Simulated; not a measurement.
# C_Ca (+2) in a 54-atom cell of CaO (Fm-3m), part 2 of 2

Wanted: the geometry of C_Ca at charge +2 in CaO (Fm-3m), and the states that it brings. We take a cell of 54 host atoms with 1 Ca taken out and 1 C put in.

Plane-wave PAW DFT, r2SCAN; relaxation and single points of a defect supercell at fixed charge in a uniform background.

So far. Step 2 (Relaxation, r2SCAN): Among the atoms that came to bonding distance: O28–C51 1.30 Å (from 2.40); O44–C51 1.30 Å (from 2.40); O46–C51 1.30 Å (from 2.40).

## Step 3: Levels and charges at this geometry

Level of this step: plane-wave PAW DFT, r2SCAN; single point of a charged defect supercell on the structure relaxed with r2SCAN; PAW set soft_1.

The relaxed structure is kept and the sampling changed to a 2×2×2 shifted mesh. This run also reports how far each state near the gap is spread.

The sampling is now a 2×2×2 shifted mesh.

The input, qp2.point/input.yaml:

```yaml
crystal:
  checkpoint: "../qp2.relax_smeared.run"
  host: checkpoint
total_charge: 2
basis:
  ecutwfc: 500
  xc_grid: 2
hamiltonian:
  xc: r2scan
  pseudopotentials: { kind: paw, paw: { folder: soft_1 } }
kpoints:
  mp_grid: { grid: [2, 2, 2], shift: [0.5, 0.5, 0.5] }
scf:
  occupations: { method: fermi_dirac, width: 0.01 }
  max_iter: 80
output:
  forces: true
  eigenvalues: true
  charged_corrections:
    epsilon: 3.85
    static_epsilon: 16.67
    defect_position: [0.666667, 0.666667, 0.333333]
  eigenstates: { localisation: true }
  populations: true
  band_densities: [{ bands: [v1, v1] }, { bands: [c1, c1] }]
  write_density: true
  write_potential: true
  volumetric_format: npy
  elf: true
checkpoint:
  read: "../qp2.relax_smeared.run"
  write: "../qp2.point.run"
  compress: false
  write_wavefunctions: false
  write_every: 100000
```

Command:

```console
dft run input.yaml --threads 4 --pin off --max-ram 15073MiB --backend cpu --events-out ev --progress --plain --runs-dir out
```

Numbers of over 12 decimals in the logs are rounded to 6 here.

Output:

```text
[...]
crystal.checkpoint: the structure is that of <dir>, a `relax` run, at its step 18: its result, under r2scan at a charge of 2 e; 54 atoms read, 0 with a starting moment; crystal.structure_sha256 for this input is
[...]
Crystal: 54 atoms, lattice volume = 744.345 Å³
Basis set: ecut = 500 eV, 18883 PW (Γ), exchange–correlation on 150×150×150 points (8 copies of the dense FFT grid, shifted against one another)
Bands: 266, of which v1, the nominal top of the filled ones, is band 212 counted from 1 (211 counted from 0)
Symmetry: 1 space group operations
[...]
k-points: 4 of 8 (time reversal used)
[...]
Stability of the state it starts from, as read at its close in the unpolarized treatment: not read negative (Ritz values of 1 − χ₀K, real part plus size of imaginary part, from 1.0 to 1.7, by its mixing steps under no symmetry)
[...]
SCF iter   6: F=-63081.736682 eV  HF=-63081.736682 eV  |F-HF|=3.68e-9  |Δ(HF+E_count)|=   9.57e-8  Δρ=1.85e-6  dr2=1.93e-8  dr2_τ=3.71e-9  ethr=2.36e-11  ⟨swp⟩=21.8  Hψ=9289  notcnv=0
SCF 1 converged in 6 iterations: F = -63081.736682 eV  dr2 = 1.93e-8
[...]
SCF converged after 6 iterations
Free energy (F): -63081.736682 eV
[...]
Internal energy: -63081.736682 eV  (E = F + TS)
E sigma→0 (E₀):  -63081.736682 eV
Fermi energy:    9.369956 eV
[...]
--- Forces (eV/Å), atoms counted from 1 ---
  atom   1  Ca     0.00284665    -0.00104478     0.00359284
  atom   2  O     -0.00728255     0.00165707    -0.00161027
  [... 18 atoms left out ...]
  atom  21  Ca    -0.00456471     0.00606805    -0.00054854
  [... 6 atoms left out ...]
  atom  28  O      0.00168033    -0.01574374    -0.03002655
  [... 3 atoms left out ...]
  atom  32  O      0.00235156    -0.00192861    -0.00027502
  [... 1 atom left out ...]
  atom  34  O     -0.00663746    -0.00332493    -0.00762146
  [... 2 atoms left out ...]
  atom  37  Ca    -0.00329117     0.00625683    -0.00320153
  [... 1 atom left out ...]
  atom  39  Ca     0.00404818     0.00100124     0.00686577
  [... 4 atoms left out ...]
  atom  44  O     -0.03056674    -0.01513088     0.00041880
  [... 1 atom left out ...]
  atom  46  O      0.01164161     0.02317741     0.01089625
  [... 3 atoms left out ...]
  atom  50  O     -0.00650972    -0.00180076    -0.00731500
  atom  51  C      0.00909134     0.00573674     0.01075760
  [... 3 atoms left out ...]
  max |Σ_I F_I| component: 1.22e-2 eV/Å
--- Charged-cell corrections in eV (Makov–Payne, q = +2.000 e, ε = 3.850 of the electrons, 16.670 with the ions) ---
[...]
E_corr1          = +2.383980  (monopole, q²α_M/2εL)
  F Makov-Payne    = n/a  (the rows are of the electrons' constant alone; dft place-levels tells what screens the charge)
[...]
--- Band table (eV) ---
[...]
[... further k-points left out ...]
--- Löwdin populations: 54 sites ---
  site symbol       q [e]
     0     Ca      8.3282
     1      O      7.3555
  [... 18 atoms left out ...]
    20     Ca      8.3277
  [... 6 atoms left out ...]
    27      O      6.6832
  [... 3 atoms left out ...]
    31      O      7.3684
  [... 1 atom left out ...]
    33      O      7.3685
  [... 2 atoms left out ...]
    36     Ca      8.3277
  [... 1 atom left out ...]
    38     Ca      8.3276
  [... 4 atoms left out ...]
    43      O      6.6832
  [... 1 atom left out ...]
    45      O      6.6837
  [... 3 atoms left out ...]
    49      O      7.3684
    50      C      3.2659
  [... 3 atoms left out ...]
  spilling = 0.017932 (of n_electrons = 424.000000)
--- Band densities, each state counted as filled ---
  window                                       electrons  max residual (eV)  cut levels
  bands: [v1, v1]                               2.000000             3.4e-9           0
  bands: [c1, c1]                               2.000000             3.6e-5           0
```

Wall time 1.8 min (4 threads of Arm Neoverse V1, shared host); peak memory 4.6 GiB; 6.8 min of CPU time.

Under r2SCAN at a 2×2×2 shifted mesh the largest force component on this structure is 0.03 eV/Å.

From eigenstates.tsv, first k-point; energies on the run's zero. The participation number counts the atoms that a state is spread over, of 54; bands count from 0.

| spin | band | energy (eV) | occupation | participation | largest share on | share |
| --- | --- | --- | --- | --- | --- | --- |
| both | 206 | 7.003 | 2.00 | 14.0 | O50 | 0.15 |
| both | 207 | 7.046 | 2.00 | 16.5 | O20 | 0.14 |
| both | 208 | 7.136 | 2.00 | 14.6 | O34 | 0.12 |
| both | 209 | 7.141 | 2.00 | 13.4 | O32 | 0.18 |
| both | 210 | 7.233 | 2.00 | 7.3 | O32 | 0.33 |
| both | 211 | 7.249 | 2.00 | 5.9 | O50 | 0.29 |
| both | 212 | 11.492 | 0.00 | 8.1 | C51 | 0.29 |
| both | 213 | 11.904 | 0.00 | 35.5 | Ca11 | 0.05 |
| both | 214 | 12.032 | 0.00 | 41.3 | Ca11 | 0.04 |
| both | 215 | 12.075 | 0.00 | 42.7 | Ca7 | 0.04 |
| both | 216 | 12.286 | 0.00 | 40.7 | Ca29 | 0.04 |

Under r2SCAN at the first k-point of a 2×2×2 shifted mesh, the highest filled state is spread over 6 of 54 atoms, and the lowest empty one, 4.24 eV above it, is spread over 8 of 54 atoms.

Valence electrons by atom (Löwdin), nearest atoms first, with the excess over far atoms of the same element, which can also hold differences between inequivalent host sites (the log counts sites from 0):

| atom | distance from the centre (Å) | electrons | excess |
| --- | --- | --- | --- |
| C51 | 1.11 | 3.266 | - |
| O44 | 1.75 | 6.683 | -0.672 |
| O46 | 1.75 | 6.684 | -0.672 |
| O28 | 1.75 | 6.683 | -0.672 |
| O50 | 2.60 | 7.368 | 0.013 |
| O32 | 2.60 | 7.368 | 0.013 |
| O34 | 2.60 | 7.368 | 0.013 |
| Ca39 | 3.27 | 8.328 | -0.002 |

Smooth density of the highest filled band in the bc plane at fractional x = 0.667, through the centre, with atoms of Ca and C within 0.45 Å of it.

Ten steps, logarithmic in the rise over the least value, from '_' (-0.08 × 1e-3 Å⁻³) to '@' (4.75 × 1e-3 Å⁻³), each cell a mean:
```
##%%##==--------::----------====----++****==----::::--==++
++####++========--::::------==++++====****==--------------
--==++==========--::::::::--==++++==----++==--::----------
::----------====--::::::::::--======------====----::----::
::--------::------::::::::::::::------------------::::::::
::::--------::------::::::--::::::--==++++==----::::::::::
::::::------::------::::::::::::::==++****++==----::::::::
----::::::::::::------::::::::::::--++****==------::::::::
----::::::::::::::----::::::::::::--==++++==--::::::::::::
::--::::::::::::::::::::::::--::::--++****==----------::::
::::::::::::::::::::::::::------::--++######++--..==--::::
::----::::::::::::::----------==--::++##%%%%%%**==__----::
::--------::::::::::--==++++======::==##%%@@@@%%**==----::
----======--::::::::----++**++----::--++##@@@@@@%%**======
**++====------------::::--====----::::--++##%%@@%%##++++**
####**==--::::::------::::--------::::::--++**######**==**
######++==--------------::::------::::::--==++##%%%%##++++
++**++========----------::::------::--==++++**%%@@@@@@##++
--==------======--::::::::::::::::::==++**####%%@@@@@@%%**
--------::--====--::::::::::::::::--==**##%%%%%%%%@@@@%%**
----------::------::::::----::::::--++**%%@@@@@@%%%%%%##**
----====----::--::::::::------::::--++**##%%%%%%%%##****++
**==--------::------::::::::::::--==++******######**++++**
##**--::----::::--------::::::::::==++++++----====--==**##
```
Columns run along b (10.2 Å), rows up along c (10.2 Å). Atoms in or near the plane, at fractional coordinates: Ca at (0.99, 0.01), Ca at (0.99, 0.33), Ca at (0.00, 0.67), Ca at (0.33, 0.00), Ca at (0.32, 0.33), Ca at (0.32, 0.69), Ca at (0.68, 0.00), C at (0.53, 0.38), Ca at (0.68, 0.67).

Smooth density of the lowest empty band in the bc plane at fractional x = 0.667, through the centre, with atoms of Ca and C within 0.45 Å of it.

Values in Å⁻³, 13 rows by 16 columns, each cell a mean:
```
0.00 0.00 0.00 0.00 0.00 0.00 0.00 0.00 0.00 0.00 0.00 0.00 0.00 0.00 0.00 0.00
0.00 0.00 0.00 0.00 0.00 0.00 0.00 0.00 0.00 0.00 0.00 0.00 0.00 0.00 0.00 0.00
0.00 0.00 0.00 0.00 0.00 0.00 0.00 0.00 0.00 0.00 0.00 0.00 0.00 0.00 0.00 0.00
0.00 0.00 0.00 0.00 0.00 0.00 0.00 0.00 0.00 0.00 0.00 0.00 0.00 0.00 0.00 0.00
0.00 0.00 0.00 0.00 0.00 0.02 0.01 0.00 0.00 0.00 0.00 0.00 0.00 0.00 0.00 0.00
0.00 0.00 0.00 0.00 0.00 0.00 0.00 0.00 0.00 0.00 0.00 0.00 0.00 0.00 0.00 0.00
0.00 0.00 0.00 0.00 0.00 0.00 0.00 0.02 0.00 0.01 0.00 0.00 0.00 0.00 0.00 0.00
0.00 0.00 0.00 0.00 0.00 0.00 0.00 0.03 0.06 0.31 0.07 0.00 0.00 0.00 0.00 0.00
0.00 0.00 0.00 0.00 0.00 0.02 0.01 0.00 0.02 0.33 0.21 0.03 0.00 0.00 0.00 0.00
0.00 0.00 0.00 0.00 0.00 0.00 0.00 0.00 0.00 0.01 0.03 0.02 0.01 0.00 0.00 0.00
0.00 0.00 0.00 0.00 0.00 0.00 0.00 0.00 0.00 0.00 0.00 0.00 0.00 0.00 0.00 0.00
0.00 0.00 0.00 0.00 0.00 0.00 0.00 0.00 0.00 0.00 0.00 0.00 0.00 0.00 0.00 0.00
0.00 0.00 0.00 0.00 0.00 0.00 0.00 0.00 0.00 0.00 0.00 0.00 0.00 0.00 0.00 0.00
```
Columns run along b (10.2 Å), rows up along c (10.2 Å). Atoms in or near the plane, at fractional coordinates: Ca at (0.99, 0.01), Ca at (0.99, 0.33), Ca at (0.00, 0.67), Ca at (0.33, 0.00), Ca at (0.32, 0.33), Ca at (0.32, 0.69), Ca at (0.68, 0.00), C at (0.53, 0.38), Ca at (0.68, 0.67).

ELF in the bc plane at fractional x = 0.667, through the centre, with atoms of Ca and C within 0.45 Å of it. It is the smooth field of the valence electrons, not physical close to the nuclei.

Ten even steps from '_' (0.01) to '@' (0.86), each cell a mean:
```
@@@@%%::______--%%@@@@@@%%..______==@@@@@@@@##..____..##@@
%%%%##::__....__::##@@@@##::__....__--%%@@@@##..__..__..++
..::..____..::..____::==::____..::..__..--==::____::::..__
________________________________....________________..____
____....____..--::..____::..______________......______..__
==..__..____++@@@@##==__..--..__..++**++::__....__..++####
@@##..______++@@@@@@@@++__....__--@@@@@@%%--______..##@@@@
@@@@##..____::%%@@%%@@@@--______::%%@@@@@@@@--______**@@@@
@@@@@@--______--%%@@@@@@++________++@@@@@@@@##..____..##@@
@@@@%%--__....__::**####--____....__==%%@@@@##..__..__..**
::----..__..::::____....____..--==::__..====::____::::____
____________......______......::====::______________..____
____....______________..==++++------::____________________
--____..____--**##==..__==##%%##++==--..__________..++##**
@@++..______**@@@@@@##::..--**##++++==..__________--%%@@@@
@@@@++______==@@@@@@@@##..__..--++++++::__________..%%@@@@
@@@@%%::____..**@@@@@@@@==____..--====::____________--%%@@
@@@@##::__......++%%@@@@++__..--====::..______________--##
--==--____..::..__..----..____::====--..__________..______
______________..__________________....____________________
____......______..______::::..______________________::::..
++..__::..__..++##**--__..::..__::**##**::________::##%%%%
@@##..______::%%@@@@@@++________--@@@@@@%%==______::%%@@@@
@@@@**______..##@@@@@@@@++______::%%@@@@@@@@--____..**@@@@
```
Columns run along b (10.2 Å), rows up along c (10.2 Å). Atoms in or near the plane, at fractional coordinates: Ca at (0.99, 0.01), Ca at (0.99, 0.33), Ca at (0.00, 0.67), Ca at (0.33, 0.00), Ca at (0.32, 0.33), Ca at (0.32, 0.69), Ca at (0.68, 0.00), C at (0.53, 0.38), Ca at (0.68, 0.67).

From the caveats of place-levels on the r2SCAN run of this state at a 2×2×2 shifted mesh, each cut to its opening words:

- charge +2: it parts from the run at its places by a charge that spreads by about 2.7 Å along one vector (1.4 Å or more is wide), by its potential at epsilon 3.85, taken [...]
- charge +2: its alignment with the host at atomic sites is doubtful: the cell is too small to show whether the defect's potential has decayed: take a larger one

## Step 4: Outcome

```json
{"charge": "+2", "total moment": "none, the run has no spin polarisation", "energy gained in the first finished relaxation of this state as set up": "10.35 eV, from the randomly displaced start", "largest displacement from the ideal sites": "1.11 Å", "neighbours of C51": "O 1.30, O 1.30, O 1.30, Ca 2.75, Ca 2.75, Ca 2.76 Å", "move of C51 off its site": "1.11 Å", "highest filled state at the first k-point": "spread over 6 of 54 atoms", "lowest empty state at the first k-point": "4.24 eV above it, spread over 8 of 54 atoms"}
```

At charge +2 the cell relaxes by 10.35 eV from its start (a figure that depends in part on that start) in its first finished relaxation; after the last one (r2SCAN) atoms stand up to 1.11 Å from the ideal sites; at the first k-point the highest filled state is spread over 6 of 54 atoms and the lowest empty one lies 4.24 eV above it. place-levels (r2SCAN) holds charge +2 at 0 μB (lowest) and 2 μB (3.64 eV over the lowest), and puts (+2/+1) at 3.34 eV (no change of the lowest state) above the valence top, with a gap of 4.20 eV. The energy fell by 10.354 eV from the randomly displaced start; against the sites as typed, C51 ends farthest off, by 1.11 Å, once the mean shift is taken out. C51 ends 1.11 Å from where it was put, so the defect's name tells the start alone. Against a neutral run at the same places, place-levels reads the difference in charge as wide (2.73 Å where it is widest against the cell, wide from 1.44 Å); the carrier so read can be that of either run. Fixed occupations did not converge here, and a width of 0.01 eV did. Limits: r2SCAN makes the gap too small and tends to spread out bound carriers.

[Logs are printed without paths, hosts, clocks, repeated set-up lines and the standing remarks that a program may print on its own settings, such as how far it seeks lower states.]

[Hosts, paths, dates, database ids (printed as entryN), source tags and the programs' standing remarks are cut or masked in the printed files.]

[A defect's name tells the site on which it was built; relaxed atoms can leave that site.]

[For some hosts the program warned that the k-mesh of the response run may be too coarse for force constants and the static dielectric constant; such warnings are not shown here.]
